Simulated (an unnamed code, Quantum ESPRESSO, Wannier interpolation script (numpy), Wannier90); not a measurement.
# ZrC: spin Hall conductivity from Wannier functions

Wanted: a Wannier model of ZrC with spin–orbit coupling and its spin Hall conductivity.

Calculated with the unnamed code; PBE, plane waves, spinors with spin–orbit coupling; Wannier interpolation.

This is a report of a sequence of runs, with most program output left out.

The database entry behind the starting cell differs from later determinations by our own check (an axis about 0.7 % long against later determinations), so it need not match the best structure at ambient conditions.

## Step 1: The starting structure

Symmetry: Fm-3m, No. 225, cubic system. Conventional cell: a = 4.730 Å, b = 4.730 Å, c = 4.730 Å, α = 90.00°, β = 90.00°, γ = 90.00°. Nearest to Zr lie 6 C at 2.37 Å. Nearest to C lie 6 Zr at 2.37 Å. Farther neighbours are not listed.

The cell is taken from the Crystallography Open Database. 

## Step 2: SCF on spinors

A spin Hall current needs spin–orbit coupling here, so the states are spinors from the start. The run fixes the density and the energy scale for the windows of the Wannier step. A path through the zone is solved too, as a test for the model.

input.yaml

```yaml
crystal:
  lattice:
    - [0.0, 2.365, 2.365]
    - [2.365, 0.0, 2.365]
    - [2.365, 2.365, 0.0]
  atoms:
    - { symbol: Zr, position: [0.5, 0.5, 0.5] }
    - { symbol: C, position: [0.0, 0.0, 0.0] }
kpoints:
  mp_grid: { grid: [8, 8, 8] }
  band_path:
    path:
      - [0.0, 0.0, 0.0]
      - [0.5, 0.0, 0.5]
      - [0.625, 0.25, 0.625]
      - [0.375, 0.375, 0.75]
      - [0.0, 0.0, 0.0]
      - [0.5, 0.5, 0.5]
    npoints: 15
scf:
  occupations: { method: fermi_dirac, width: 0.05 }
  n_extra_bands: 20
  max_iter: 120
hamiltonian:
  xc: pbe
magnetization:
  noncollinear: true
  spin_orbit: true
output:
  write_bands: true
  eigenvalues: true
checkpoint:
  write: ck
```

Run with:

```console
dft run input.yaml --threads 2 --pin off --max-ram 6144MiB --backend cpu --events-out ev --progress --plain --runs-dir out
```

It took 5.3 s on 2 threads of Arm Neoverse V2, shared host; peak memory 0.39 GiB.

This step gave:

- Fermi energy: 14.51 eV

The run, held to time reversal, converged; its Fermi energy lies at 14.51 eV on this program's zero.

## Step 3: Overlaps and projections

The dense sums are done on a tight-binding model made from this coarse mesh. The frozen window covers the Fermi energy, where the model has to be best; the outer window reaches high to give the trial orbitals states to project on.

Trial orbitals: Zr 5s, Zr 5p, Zr 4d, C 2s and C 2p (26 spinor functions). The windows are counted from the Fermi energy of the run before: outer to 44.5 eV above it, frozen to 3.0 eV.

input.yaml, the sections that differ from step 2:

```yaml
kpoints:
  mp_grid: { grid: [8, 8, 8] }
checkpoint:
  read: ck
output:
  wannier:
    kmesh: [5, 5, 5]
    projections:
      - { species: Zr, l: s, shell: 5 }
      - { species: Zr, l: p, shell: 5 }
      - { species: Zr, l: d, shell: 4 }
      - { species: C, l: s, shell: 2 }
      - { species: C, l: p, shell: 2 }
    seedname: w
    disentanglement: { window: [3.16, 58.99], frozen_window: [3.16, 17.51] }
# crystal, scf, hamiltonian, magnetization: as in step 2
```

The job ended after 14 s (2 threads; peak memory 0.69 GiB).

The run wrote the overlaps, projections and energies for the next step.

## Step 4: Sums over the zone

The spin Berry curvature peaks sharply where spin–orbit coupling splits states near the Fermi energy, so the sum is repeated on finer meshes, and a temperature smooths the occupation step.

A script picks the subspace from the projections, lowers the spread by a short descent, and takes spin and orbital operators from the orthonormalised projections. Pairs of states closer than 0.02 eV are damped in the spin and orbital sums (the key broadening serves the optics alone). Meshes are rounded to multiples of the Wannier mesh, and the results are averaged over the point group, which imposes its zeros and equalities. The tops of the windows are set anew from the energies on the Wannier mesh. 

berry.in

```
seed = w
model = projections
fermi_energy = 14.50766
temperature = 300
threads = 2
electrons = 8
meshes = 30 30 30  60 60 60  90 90 90
reduce_mesh = true
outer_window = 3.16 56.73
frozen_window = 3.16 17.51
subspace_iterations = 15
spread_steps = 150
start = atomic
broadening = 0.1
bands_file = bands.tsv
path = 0 0 0  0.5 0 0.5  0.625 0.25 0.625  0.375 0.375 0.75  0 0 0  0.5 0.5 0.5
check_window = 1.5
```

Run with:

```console
python berry.py berry.in
```

The job ended after 43 s (2 threads; peak memory 0.42 GiB).

Counting electrons on the dense mesh moves the Fermi energy by +65 meV from the typed one; the mesh and smearing of the self-consistent run and the miss of the model all enter. All sums of the script use the moved value.

The model follows the run's bands within 1.5 eV of the Fermi energy to 18 meV r.m.s. and 91 meV at worst, inside the 50 and 400 meV that were set as limits.

Wannier model against the run's bands. Electronic bands along the path, in eV, zero at the Fermi level of the self-consistent run; # counts the bands kept:

```tsv
point	#1	#2	#3	#4	#5	#6	#7	#8
Γ	0.93	0.93	0.99	0.99	0.99	0.99	1.11	1.11
0.47 of the way	-3.03	-3.03	-0.38	-0.38	-0.36	-0.36	-0.28	-0.28
X	-2.04	-2.04	-1.67	-1.67	0.04	0.04	0.16	0.16
0.53 of the way	-2.16	-2.16	-2.05	-2.05	-0.58	-0.58	0.47	0.47
U	-2.97	-2.97	-2.25	-2.25	-1.50	-1.50	1.58	1.58
0.47 of the way	-3.25	-3.25	-2.31	-2.31	-2.04	-2.04	3.23	3.23
K	-2.97	-2.97	-2.25	-2.25	-1.50	-1.50	1.58	1.58
0.47 of the way	-3.51	-3.51	-2.29	-2.29	-1.83	-1.83	2.48	2.48
Γ	0.93	0.93	0.99	0.99	0.99	0.99	1.11	1.11
0.47 of the way	-2.41	-2.41	-1.52	-1.52	-1.50	-1.50	2.43	2.43
L	-5.17	-5.17	-2.85	-2.85	-2.83	-2.83	4.58	4.58
```

The same for DFT:

```tsv
point	#1	#2	#3	#4	#5	#6	#7	#8
Γ	0.94	0.94	0.99	0.99	0.99	0.99	1.11	1.11
X	-2.05	-2.05	-1.66	-1.66	0.03	0.03	0.14	0.14
U	-2.97	-2.97	-2.25	-2.25	-1.50	-1.50	1.53	1.53
K	-2.97	-2.97	-2.25	-2.25	-1.50	-1.50	1.53	1.53
Γ	0.94	0.94	0.99	0.99	0.99	0.99	1.11	1.11
L	-5.18	-5.18	-2.84	-2.84	-2.82	-2.82	4.44	4.44
```

On the meshes from coarse to fine the spin Hall component z:xy at 300 K reads -368, -368 and -369 (hbar/e) S/cm. The last step changes it by under 1 %, so at the Fermi energy the sum has settled for this model.

T = 300 K, mesh [90, 90, 90]. The spin Hall conductivity, z:xy = x:yz = y:zx by shift of the Fermi energy, zero at the neutral filling:

```tsv
shift of the Fermi energy (eV)	spin Hall conductivity, z:xy = x:yz = y:zx ((hbar/e) S/cm)
-1.50	20
-1.40	19.5
-1.30	15.4
-1.20	12.8
-1.10	5.7
-1.00	0.8
-0.90	-10
-0.80	-22.6
-0.65	-57.8
-0.55	-106
-0.45	-257
-0.35	-515
-0.25	-469
-0.15	-435
-0.05	-412
0.00	-369
0.05	-296
0.15	-145
0.25	-89.1
0.35	-65.8
0.45	-50.1
0.55	-37.5
0.65	-29.4
0.80	-32.1
0.90	-37
1.00	-33.1
1.10	-3
1.20	18.7
1.30	9.5
1.40	-7.5
1.50	-22.2
```

The orbital current is built from atom-centred L of all projected shells; its size, and at times its sign, hang on that choice and on the model.

T = 300 K, mesh [90, 90, 90]. The orbital Hall conductivity, z:xy = x:yz = y:zx by shift of the Fermi energy, zero at the neutral filling:

```tsv
shift of the Fermi energy (eV)	orbital Hall conductivity, z:xy = x:yz = y:zx ((hbar/e) S/cm)
-1.50	2879
-1.35	2939
-1.20	2965
-1.05	2951
-0.95	2908
-0.80	2810
-0.65	2613
-0.50	2175
-0.35	996
-0.20	507
-0.05	505
0.00	580
0.05	689
0.20	1046
0.35	1230
0.50	1326
0.65	1378
0.80	1432
0.95	1474
1.05	1573
1.20	1787
1.35	1838
1.50	1825
```

## Step 5: A variant

One choice of the model is changed to see whether the results hang on it: a narrow outer window.

Edit berry.in of step 4 so:

```diff
@@ -6,5 +6,4 @@
 electrons = 8
-meshes = 30 30 30  60 60 60  90 90 90
+meshes = 30 30 30  60 60 60
 reduce_mesh = true
-outer_window = 3.16 56.73
 frozen_window = 3.16 17.51
@@ -14,2 +13,3 @@
 broadening = 0.1
+outer_window = 3.16 36.89
 bands_file = bands.tsv
```

Run with:

```console
python berry.py berry.in
```

Wall time 33 s (2 threads); peak memory 0.42 GiB; 54 s of CPU time.

Numbers from this step:

* gauge-invariant spread: 29.09 Å²
* miss along the path near the Fermi energy, r.m.s.: 0.08310 eV
* miss along the path near the Fermi energy, largest: 0.4506 eV
* total spread: 47.85 Å²

The miss along the path goes from 18 to 83 meV r.m.s. That is beyond the limits, so its sums don't count.

## Step 6: A changed input

One choice of the model is changed to see whether the results hang on it: neither subspace iterations nor spread descent (projections alone).

Edit berry.in of step 5 so:

```diff
@@ -8,8 +8,8 @@
 reduce_mesh = true
+outer_window = 3.16 56.73
 frozen_window = 3.16 17.51
-subspace_iterations = 15
-spread_steps = 150
 start = atomic
 broadening = 0.1
-outer_window = 3.16 36.89
+spread_steps = 0
+subspace_iterations = 0
 bands_file = bands.tsv
```

Run with:

```console
python berry.py berry.in
```

Elapsed: 24 s, on 2 threads; peak memory 0.42 GiB; 45 s of CPU time.

This step gave:

| Item | Value |
| --- | --- |
| gauge-invariant spread | 23.41 Å² |
| miss along the path near the Fermi energy, r.m.s. | 0.02740 eV |
| miss along the path near the Fermi energy, largest | 0.08326 eV |
| total spread | 42.99 Å² |

On the same mesh the spin Hall value goes from -368 to -356 (hbar/e) S/cm, a change of 3.3 %, so on this mesh it hardly hangs on this choice.

## Step 7: By hand

The volume an atom is 13.23 Å³, and its cube root, d = 2.36 Å, serves as a length scale. One conductance quantum over that length gives (e²/h)/d = 3.874×10⁻⁵ S / 2.36×10⁻⁸ cm = 1642 S/cm. The computed -369 (ħ/e) × S/cm is -0.22 of that. For a sample with a resistivity of 50 μΩ cm (σ = 2×10⁴ S/cm, a value assumed for the example) the spin Hall angle, θ = (2e/ħ) σ_s/σ, would be 2 × -369/20000 = -3.7 %; authors who leave out the factor 2 quote half of that.

## Step 8: Summary of results

```
spin Hall conductivity z:xy (spin:current,field) at 300 K                       : -369 (hbar/e) S/cm
orbital Hall conductivity z:xy at 300 K, atom-centred L of all projected shells : 580 (hbar/e) S/cm
Wannier functions                                                               : 26, miss along the path 18 meV r.m.s. near the Fermi energy
```

What this shows: The spin Hall conductivity z:xy is -369 (hbar/e) S/cm. Within ±1.0 eV this spin Hall component is largest in size, about -515, with the Fermi energy shifted by -0.35 eV; away from zero shift the mesh wasn't checked. Only the intrinsic part is computed; wherever there are carriers, scattering adds side-jump and skew parts of either sign.

[Logs and program files are shortened in this print: banners, set-up blocks, solver, clock and traceback lines can be left out without a mark of their own.]

[Logs are printed without paths, hosts, clocks, repeated set-up lines and the standing remarks that a program may print on its own settings, such as how far it seeks lower states.]

[Hosts, paths, dates, database ids (printed as entryN), source tags and the programs' standing remarks are cut or masked in the printed files.]

[Where a cell is said to come from a database of computed structures, the database is the Materials Project.]

[Lattice constants of own cells that a recipe calls measured were typed without a cited source.]

[This study's Quantum ESPRESSO runs used version 7.5.]
